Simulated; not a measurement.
# From PBEsol to G0W0: HfIN (layers cut from the bulk crystal)

How far does one-shot GW move the PBEsol gap of HfIN (layers cut from the bulk crystal)?

Calculated with an electronic-structure code; PBEsol, then G0W0 on it, plane waves, PAW.

Most raw output is cut from this account.

## Step 1: Starting point

The cell holds 6 atoms: 2 I, 2 Hf and 2 N. Its edges and angles: a = 3.693 Å, b = 3.693 Å, c = 41.000 Å, α = 90.0°, β = 90.0°, γ = 120.0°. It derives from HfIN. Vacuum lies along c.

The start is a generated structure, not a measured one. At the settings of the band run the largest force is still 0.11 eV/Å. Spin-orbit coupling is left out unless a step names it. The Coulomb interaction is cut off across the vacuum.

## Step 2: Relaxing the structure

A relaxation at this level of theory: leftover forces would pass straight into the levels.

This step: DFT, PBEsol-D3(BJ), plane waves, PAW; PAW set soft_1.

The input, input.yaml:

```yaml
crystal:
  lattice:
    - [3.6927611012, 0.0, 0.0]
    - [-1.8463805506, 3.1980249237, 0.0]
    - [0.0, 0.0, 41.0]
  atoms:
    - { symbol: I, position: [0.60695307, 0.39304693, 0.4156483435] }
    - { symbol: Hf, position: [0.27361974, 0.72638026, 0.4692955743] }
    - { symbol: "N", position: [0.94028641, 0.05971359, 0.4789245926] }
    - { symbol: "N", position: [0.27361974, 0.72638026, 0.5210754074] }
    - { symbol: Hf, position: [0.94028641, 0.05971359, 0.5307044257] }
    - { symbol: I, position: [0.60695307, 0.39304693, 0.5843516565] }
  periodic: [true, true, false]
kpoints:
  mp_grid: { grid: [6, 6, 1] }
hamiltonian:
  xc: pbesol
  dispersion: d3bj
  pseudopotentials: { kind: paw, paw: { folder: soft_1 }, xc_functional: pbe }
scf:
  occupations: { method: fermi_dirac, width: 0.02 }
relax:
  f_tol: 0.01
  max_steps: 100
  cell: {}
```

Command:

```sh
$ dft run input.yaml --threads 2 --pin off --max-ram 92160MiB --backend cuda --events-out ev --progress --plain --runs-dir out --devices 1 --max-vram 13GiB
```

Elapsed: 24 s, on 1 × NVIDIA H100 80GB HBM3 (shared by 6 runs) with 2 threads of AMD EPYC 7R13 (Zen 3), shared host; peak memory 1.1 GiB; 24 s of CPU time.

The steps of the relaxation:

| step | energy less that of the first step (eV) | largest force component (eV/Å) | volume (Å³) |
| --- | --- | --- | --- |
| 1 | 0.0000 | 0.3018 | 484.19 |
| 2 | -0.0186 | 0.5145 | 472.00 |
| 3 | -0.0545 | 0.1180 | 471.21 |
| 4 | -0.0556 | 0.0329 | 471.40 |
| 5 | -0.0559 | 0.0101 | 470.79 |
| 6 | -0.0559 | 0.0025 | 470.75 |
| 7* | -0.0532 | 0.0026 | 470.75 |

Relaxation steps marked * repeat the geometry before them on a plane-wave basis chosen anew for their cell, so energy and pressure can jump there.

The run keeps the 12 symmetry operations that it works with, so distortions that break them were not tested.

```
cell as run  before  after  change
      a (Å)   3.693  3.641  -1.4 %
      b (Å)   3.693  3.641  -1.4 %
```

The atoms that moved most (Å, along periodic axes as changes of fractional coordinates times the final cell, across vacuum about the mean position):

```
atom     dx     dy      dz  length
  I1  0.000  0.000   0.022   0.022
  I6  0.000  0.000  -0.022   0.022
 Hf5  0.000  0.000   0.006   0.006
 Hf2  0.000  0.000  -0.006   0.006
```

Final coordinates:

```xyz
6
Lattice="3.6411 0.0000 0.0000 -1.8206 3.1533 0.0000 0.0000 0.0000 41.0000" Properties=species:S:1:pos:R:3
I     1.4944    1.2394   17.0640
Hf   -0.3261    2.2905   19.2354
N     3.3150    0.1883   19.6312
N    -0.3261    2.2905   21.3688
Hf    3.3150    0.1883   21.7646
I     1.4944    1.2394   23.9360
```

## Step 3: Bands along the symmetry lines

The cheap functional maps the bands first; the places of the edges decide which points the dearer methods must see.

This step: DFT, PBEsol, plane waves, PAW; PAW set soft_1.

The cell differs from the one that the last finished run ended in (c 41.000 → 36.900 Å).

The input, input.yaml:

```yaml
crystal:
  lattice:
    - [3.6411327964, 0.0, 0.0]
    - [-1.8205663982, 3.1533135003, 0.0]
    - [0.0, 0.0, 36.9]
  atoms:
    - { symbol: I, position: [0.6069530733, 0.3930469267, 0.406882821] }
    - { symbol: Hf, position: [0.27361974, 0.72638026, 0.4657295367] }
    - { symbol: "N", position: [0.9402864067, 0.0597135933, 0.4764556396] }
    - { symbol: "N", position: [0.27361974, 0.72638026, 0.5235443604] }
    - { symbol: Hf, position: [0.9402864067, 0.0597135933, 0.5342704633] }
    - { symbol: I, position: [0.6069530733, 0.3930469267, 0.593117179] }
  periodic: [true, true, false]
kpoints:
  mp_grid: { grid: [6, 6, 1] }
  band_path:
    path:
      - [0, 0, 0]
      - [0.5, 0, 0]
      - [0.3333333333333, 0.3333333333333, 0]
      - [0, 0, 0]
    npoints: 10
hamiltonian:
  xc: pbesol
  pseudopotentials: { kind: paw, paw: { folder: soft_1 }, xc_functional: pbe }
scf:
  occupations: { method: fermi_dirac, width: 0.02 }
  n_extra_bands: 6
output:
  eigenvalues: true
  forces: true
  stress: true
  write_density: true
  write_potential: true
  elf: true
  volumetric_format: npy
```

It took 14 s on 1 × NVIDIA H100 80GB HBM3 (shared by 6 runs) with 2 threads; peak memory 1.1 GiB.

Numbers from this step:

- filled bands: 48
- gap: 0.8845 eV
- valence top at: Γ
- conduction bottom at: K
- least direct gap: 2.111 eV
- cell height: 36.9 Å
- thickness between outer atoms: 6.872 Å
- ionisation potential (top face): 4.912 eV
- electron affinity (top face): 4.028 eV

The gap is indirect, with the least direct gap 1.23 eV higher.

Electronic bands along the path, in eV, zero at the top of the highest nominally filled band:

```
  point  band 45  band 46  band 47  band 48  band 49  band 50  band 51  band 52
      Γ    -0.15    -0.15     0.00     0.00     2.11     2.18     2.18     3.31
halfway    -2.47    -1.16    -1.12    -0.82     2.50     2.62     3.41     3.88
      M    -2.01    -1.72    -1.62    -1.52     1.97     2.89     3.20     3.41
halfway    -2.69    -1.98    -1.83    -1.50     1.29     2.64     3.31     3.42
      K    -3.17    -2.34    -2.34    -1.29     0.88     2.21     3.47     3.47
halfway    -2.43    -1.93    -1.30    -1.06     2.31     2.89     3.36     3.54
      Γ    -0.15    -0.15     0.00     0.00     2.11     2.18     2.18     3.31
```

Valence density in the ca plane at fractional y = 0.060, with atoms of N and Hf within 0.2 Å of it. It is the smooth field of the valence electrons, not physical close to the nuclei.

Ten steps, logarithmic in the rise over the least value, from '0' (0 e/Å³) to '9' (47 e/Å³), each cell a mean:
```
00000000000244422489841000000000000000000000
00000000000134321367620000000000000000000000
00000000000112110133210000000000000000000000
00000111000011000011100011100000000000000000
00000111100110000010000111100000000000000000
00001111100110000010000111100000000000000000
00000111100010000010000111100000000000000000
00000000000011100111100001000000000000000000
00000000000122211245310000000000000000000000
00000000000234321478731000000000000000000000
```
Columns run along c (16.0 Å, from fractional 0.35 to 0.78 of the cell), rows up along a (3.6 Å). Atoms in or near the plane, at fractional coordinates: N at (0.48, 0.94), Hf at (0.53, 0.94).

ELF in the ca plane at fractional y = 0.060, with atoms of N and Hf within 0.2 Å of it. It is the smooth field of the valence electrons, not physical close to the nuclei.

Values, 6 rows by 16 columns, each cell a mean:
```
0.00 0.00 0.00 0.00 0.03 0.07 0.06 0.62 0.51 0.52 0.84 0.34 0.11 0.04 0.01 0.00
0.00 0.00 0.00 0.02 0.20 0.42 0.28 0.38 0.67 0.24 0.47 0.23 0.47 0.31 0.06 0.00
0.00 0.00 0.00 0.08 0.52 0.71 0.61 0.13 0.15 0.29 0.28 0.35 0.70 0.67 0.22 0.01
0.00 0.00 0.00 0.11 0.59 0.72 0.65 0.15 0.10 0.38 0.40 0.38 0.69 0.71 0.27 0.02
0.00 0.00 0.00 0.04 0.34 0.61 0.44 0.22 0.44 0.18 0.26 0.27 0.63 0.49 0.12 0.01
0.00 0.00 0.00 0.01 0.05 0.14 0.10 0.58 0.68 0.43 0.78 0.28 0.20 0.09 0.01 0.00
```
Columns run along c (16.0 Å, from fractional 0.25 to 0.69 of the cell), rows up along a (3.6 Å). Atoms in or near the plane, at fractional coordinates: N at (0.48, 0.94), Hf at (0.53, 0.94).

## Step 4: The quasiparticle correction

Now the one-shot GW correction: screening in the RPA, then the self-energy of the levels asked for. This step takes PAW set soft_1 files.

This step: G0W0 on PBEsol, plane waves, PAW; PAW set soft_1.

input.yaml, the sections that differ from step 3:

```yaml
kpoints:
  mp_grid: { grid: [6, 6, 1] }
scf:
  occupations: { method: fixed }
  convergence: { dr2_threshold: 1.0e-10 }
gw:
  n_empty_bands: 504
  ecut_chi: 65.0
  qp_bands: [v2, c2]
  qp_kpoints: band_edges
  screening: { model: contour_deformation }
# crystal, hamiltonian: as in step 3
# output: removed
```

Elapsed: 58 s, on 1 × NVIDIA H100 80GB HBM3 (shared by 6 runs) with 2 threads; peak memory 2.1 GiB; 68 s of CPU time.

This step gave:

- bands summed: 552
- plane waves in the screening matrix: 547
- q-points in the mesh: 36
- G0W0 gap on the mesh: 2.371 eV
- k of the valence top: 0, 0, 0
- k of the conduction bottom: 0.3333, 0.3333, 0
- starting gap on the mesh: 0.8845 eV
- Z at the valence top: 0.7875
- Z at the conduction bottom: 0.7905
- least direct G0W0 gap on the computed points: 3.263 eV

The gap on the mesh goes from 0.88 eV to 2.37 eV, a correction of +1.49 eV. Between the two edge states, bare exchange in place of the xc potential would open the gap by 6.66 eV, and correlation takes back 5.18 eV.

Limits: finite bands, cutoff and mesh; coarse mesh for a sheet; no spin-orbit coupling. v1 is the top filled band, c1 the lowest empty one. The levels before and after the correction (eV, zero at the valence-band top of each column):

```
           conduction bottom  valence top
Kohn-Sham               0.88         0.00
     G0W0               2.37         0.00
```

|  | level | occupation | energy (eV) |
| --- | --- | --- | --- |
| Kohn-Sham | Γ v2-v1 | 2 | 0.000 |
| Kohn-Sham | Γ c1 | 0 | 2.111 |
| Kohn-Sham | Γ c2 | 0 | 2.184 |
| Kohn-Sham | (0.333 0.333 0) v2 | 2 | -2.339 |
| Kohn-Sham | (0.333 0.333 0) v1 | 2 | -1.292 |
| Kohn-Sham | (0.333 0.333 0) c1 | 0 | 0.884 |
| Kohn-Sham | (0.333 0.333 0) c2 | 0 | 2.210 |
| G0W0 | Γ v2-v1 | 2 | 0.000 |
| G0W0 | Γ c1 | 0 | 3.292 |
| G0W0 | Γ c2 | 0 | 3.750 |
| G0W0 | (0.333 0.333 0) v2 | 2 | -2.193 |
| G0W0 | (0.333 0.333 0) v1 | 2 | -0.892 |
| G0W0 | (0.333 0.333 0) c1 | 0 | 2.371 |
| G0W0 | (0.333 0.333 0) c2 | 0 | 3.721 |

How the two edges are built up, in eV (the quasiparticle level is the starting level plus Σx plus Σc less Vxc):

| run | edge | start | Σx | Σc | Vxc | Z | QP |
| --- | --- | --- | --- | --- | --- | --- | --- |
| G0W0 | valence top | -4.91 | -18.52 | 1.56 | -16.41 | 0.79 | -5.46 |
| G0W0 | conduction bottom | -4.03 | -11.44 | -3.62 | -16.00 | 0.79 | -3.09 |

## Step 5: What spin-orbit coupling does to the gap

The many-body steps leave out spin-orbit coupling, so its effect is taken from a two-component run, with twice the bands.

This step: DFT, PBEsol with spin-orbit coupling, plane waves, PAW; PAW set soft_1.

Edit input.yaml of step 4 so:

```diff
@@ -15,13 +15,21 @@
   mp_grid: { grid: [6, 6, 1] }
+  band_path:
+    path: [[0.0, 0.0, 0.0], [0.5, 0.0, 0.0], [0.3333333333, 0.3333333333, 0.0]]
+    npoints: 1
 hamiltonian:
   xc: pbesol
-  pseudopotentials: { kind: paw, paw: { folder: soft_1 }, xc_functional: pbe }
+  pseudopotentials: { kind: paw_fr, paw: { folder: soft_1 }, xc_functional: pbe }
 scf:
-  occupations: { method: fixed }
-  convergence: { dr2_threshold: 1.0e-10 }
-gw:
-  n_empty_bands: 504
-  ecut_chi: 65.0
-  qp_bands: [v2, c2]
-  qp_kpoints: band_edges
-  screening: { model: contour_deformation }
+  occupations: { method: fermi_dirac, width: 0.02 }
+  n_extra_bands: 12
+magnetization:
+  noncollinear: true
+  spin_orbit: true
+output:
+  eigenvalues: true
+  forces: true
+  stress: true
+  write_density: true
+  write_potential: true
+  elf: true
+  volumetric_format: npy
```

Run time: 16 s. Hardware: 1 × NVIDIA H100 80GB HBM3 (shared by 6 runs) with 2 threads; peak memory 1.4 GiB; 13 s of CPU time.

This step gave:

```yaml
gap: 0.4694 eV
valence_top_at: Γ
conduction_bottom_at: K
least_direct_gap: 1.628 eV
cell_height: 36.9 Å
thickness_between_outer_atoms: 6.872 Å
ionisation_potential_top_face: 4.487 eV
electron_affinity_top_face: 4.018 eV
```

The gap stands −0.42 eV against PBEsol.

With spin-orbit coupling the PBEsol gap goes from 0.884 eV to 0.469 eV, a change of −0.415 eV, read at the same corners and edge points and on the mesh. Added to the G0W0 gap, 2.371 eV, it gives 1.956 eV.

## Step 6: What came out

```
PBEsol gap                 : 0.88 eV, indirect
G0W0 gap on the mesh       : 2.37 eV, from k = Γ to k = (0.333, 0.333, 0.000)
with the spin-orbit change : 1.96 eV
GW settings                : 6×6×1 mesh, 504 empty bands, screening to 65 eV, PAW set soft_1 files
known limits               : not at the basis limit; coarse mesh for a sheet
```

What this shows: The correction moves the gap on the mesh from 0.88 eV to 2.37 eV (+1.49 eV): the valence edge shifts by −0.55 eV and the conduction edge by +0.94 eV on the run's own scale; in a sheet such absolute shifts are far from their band limit. Z is 0.79 and 0.79 at the edges, as usual for well-defined quasiparticles. The GW step took 58 s, about 4.0 times the 14 s of the PBEsol step. The run is at finite bands, cutoff and mesh; with a second rung (255 bands and 36 eV gave 2.27 eV, 552 bands and 65 eV 2.37 eV), a line in one over the bands estimates the limit at 2.46 eV on this mesh. The mesh in the plane is coarse for a sheet; gap and any exciton binding can still move on denser ones.

[Paths, hosts, dates, memory and timing lines, banners, echoed tables and standing remarks are left out of the program output.]

[Logs are printed without paths, hosts, clocks, repeated set-up lines and the standing remarks that a program may print on its own settings, such as how far it seeks lower states.]

[Runs of the session that timed out or met a known fault of the program may be left out.]

[Cells called generated may have been cut or substituted from an entry of the Crystallography Open Database or the Materials Project.]

[Hosts, paths, dates, database ids (printed as entryN), source tags and the programs' standing remarks are cut or masked in the printed files.]
